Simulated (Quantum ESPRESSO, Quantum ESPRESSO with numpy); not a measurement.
## TiO2 (Rutile): Seebeck coefficient, 600 K against p-type doping, fitted and tested on a withheld row

System: TiO2 (Rutile), 2 Ti and 4 O in the cell, space group P4_2/mnm. Cell as run: a = 4.592, b = 4.592, c = 2.957 Å, angles 90.0, 90.0, 90.0°, 6 atoms. From the study “Band extrema and thermoelectric coefficients of TiO2 (Rutile)”.

Method: DFT PBEsol, scalar-relativistic, plane waves, PseudoDojo norm-conserving pseudopotentials (Quantum ESPRESSO 7.5). Settings shared by all rows: cutoff 84 Ry. A second conduction valley lies only 0.029 eV higher, about kT at 300 K or less and within the error of the functional, so it shares the electrons and the place of the minimum is not settled. Semilocal functionals usually give gaps that are too small, and light masses that are too light along with them.

Mean of the diagonal.

Computed values, one withheld:

| p-type doping (cm⁻³) | Seebeck coefficient, 600 K (μV/K) |
| --- | --- |
| 1.000e17 | 882.8 |
| 1.000e18 | 684.4 |
| 3.000e18 | 589.8 |
| 1.000e19 | ? |
| 3.000e19 | 391.9 |
| 1.000e20 | 289.8 |
| 3.000e20 | 200.0 |
| 1.000e21 | 113.3 |

Fit the rows given and predict the Seebeck coefficient, 600 K at p-type doping = 1.000e19 cm⁻³.

**Law.** For a non-degenerate semiconductor the Seebeck coefficient moves by (k/e) ln 10 = 198 μV/K for each decade of carriers, a straight line in log10 n. Only rows with |S| over 200 μV/K (a picked bound, near the onset of degeneracy) and past any maximum of |S| are used. In symbols, S = c0 + c1 log10 n, with Seebeck coefficient, 600 K in μV/K.

**Fit.** Least squares on 5 rows: the means are 18.5908 for log10 n and 567.74 for the value; the sums about the means are Sxx = 5.66383 and Sxy = -1120.13. So c1 = Sxy/Sxx = -197.769 and c0 = 567.74 − c1 × 18.5908 = 4244.43.

| p-type doping (cm⁻³) | log10 n | computed | fit | computed − fit |
| --- | --- | --- | --- | --- |
| 1.000e17 | 17 | 882.8 | 882.36 | 0.44 |
| 1.000e18 | 18 | 684.4 | 684.59 | -0.19 |
| 3.000e18 | 18.477 | 589.8 | 590.25 | -0.45 |
| 3.000e19 | 19.477 | 391.9 | 392.48 | -0.58 |
| 1.000e20 | 20 | 289.8 | 289.05 | 0.75 |

The slope is -198 μV/K a decade, 100 % of the non-degenerate 198.

**Prediction.** At p-type doping = 1.000e19 cm⁻³, log10 n = 19, so the law predicts 486.82 μV/K. The computed value is 486.2 μV/K, 0.62 below the prediction (0.1 % of it). The row lies between fitted rows, so this is an interpolation. The miss is about equal to the rms residual of the fit, 0.52.

Wall times in the study that this comes from, which may hold more runs than are used here (Quantum ESPRESSO's pw.x, PBEsol, TiO2, 6 atoms, cutoff 84 Ry), all on 4 MPI ranks of Arm Neoverse V2, shared host:

| run | k-mesh | dense mesh | wall time |
| --- | --- | --- | --- |
| SCF | 4×4×6 | – | 23 s |
| SCF | 6×6×10 | – | 97 s |
| states at fixed density | 12×12×16 | 12×12×16 | 98 s |
| bands at fixed density | – | – | 77 s |

Each time is that of one step. Some steps read the files of earlier runs, which need not all be listed here.

[Hosts, paths, dates, database ids (printed as entryN), source tags and the programs' standing remarks are cut or masked in the printed files.]
